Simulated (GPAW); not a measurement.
Entries from a set of simulations; values are calculated unless marked as measured.

```
! title: Quasiparticle gap of MgSe (P6_3mc) in GPAW
! method: DFT, LDA, plane waves, PAW (and 1 further level or step)
! program: GPAW 26.7.0
! settings of one run: cutoff 450 eV, GPAW PAW setups 1.2.1 data release, 3×3×2 k-mesh, nbands 94
! cost: 3 runs, 28 s in all on 4 MPI ranks of Arm Neoverse V2, shared host (the runs of this entry)
! notes: The cell and positions are those that the Materials Project relaxed with its own functionals (PBE, PBE+U or r2SCAN), kept fixed. This is not the form that MgSe usually takes at ambient conditions. Limits: no spin-orbit coupling. Bands and cutoff are finite, so the gap is not at the basis limit. The miss can reach some tenths of an eV and take either sign; the mesh is an error of its own. The 3×3×2 mesh is coarse for this cell, which bears on the long-range parts of exchange and screening.
! LDA gap: 2.40 eV, direct
! G0W0 gap on the mesh: 3.69 eV
! GW settings: 3×3×2 mesh, 84 bands, screening to 50 eV, Godby-Needs plasmon pole
! known limits: not at the basis limit; no spin-orbit coupling; coarse k mesh
CELL_PARAMETERS angstrom
4.22147 0.00000 0.00000
-2.11073 3.65590 0.00000
0.00000 0.00000 6.81672
ATOMIC_POSITIONS crystal
Mg 0.66667 0.33333 0.49831
Mg 0.33333 0.66667 0.99831
Se 0.66667 0.33333 0.87669
Se 0.33333 0.66667 0.37669
```

[Paths, hosts, dates, memory and timing lines, banners, echoed tables and standing remarks are left out of the program output.]

[Logs are printed without paths, hosts, clocks, repeated set-up lines and the standing remarks that a program may print on its own settings, such as how far it seeks lower states.]

[Runs of the session that timed out or met a known fault of the program may be left out.]

[Hosts, paths, dates, database ids (printed as entryN), source tags and the programs' standing remarks are cut or masked in the printed files.]
